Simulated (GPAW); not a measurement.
Entries from a set of simulations; values are calculated unless marked as measured.

P2Ru (Pnnm): one start, several treatments of the self-energy. It takes space group Pnnm (No. 58, orthorhombic). The conventional cell has a = 5.117 Å, b = 5.891 Å, c = 2.871 Å, α = 90.00°, β = 90.00°, γ = 90.00°. P has 1 P at 2.23 Å and 3 Ru at 2.35 to 2.37 Å nearest. Nearest to Ru lie 6 P at 2.35 to 2.37 Å. Farther neighbours are not listed. The calculation used DFT, LDA, plane waves, PAW (and 1 further level or step) in GPAW 26.7.0, with cutoff 450 eV, GPAW PAW setups 1.2.1 data release, 4×4×6 k-mesh, nbands 112 in one of its runs. The G0W0, Godby-Needs plasmon pole is 0.746 eV and the G0W0, full frequency, Hilbert transform is 0.758 eV. The G0W0, multipole is 0.749 eV and the known limits are not at the basis limit; no spin polarisation; d states lean on the start; no spin-orbit coupling; coarse k mesh. It took 4 runs, 11 min in all on 8 MPI ranks of Arm Neoverse V2, shared host (the runs of this entry). G0W0, full frequency, Hilbert transform: +0.012 eV against G0W0, Godby-Needs plasmon pole. G0W0, multipole: +0.003 eV against G0W0, Godby-Needs plasmon pole. The cell and positions come from the Crystallography Open Database and are kept as given unless a step says otherwise. Limits: no spin polarisation; no spin-orbit coupling. Bands and cutoff are finite, so the gap is not at the basis limit. The miss can reach some tenths of an eV and take either sign; the mesh is an error of its own. The 4×4×6 mesh is coarse for this cell, which bears on the long-range parts of exchange and screening. The runs have no spin polarisation. For a closed low-spin shell that is the natural state; where a d or f shell is open it is a constraint, and the gap is then not the crystal's own.

[Runs of the session that timed out or met a known fault of the program may be left out.]

[Hosts, paths, dates, database ids (printed as entryN), source tags and the programs' standing remarks are cut or masked in the printed files.]
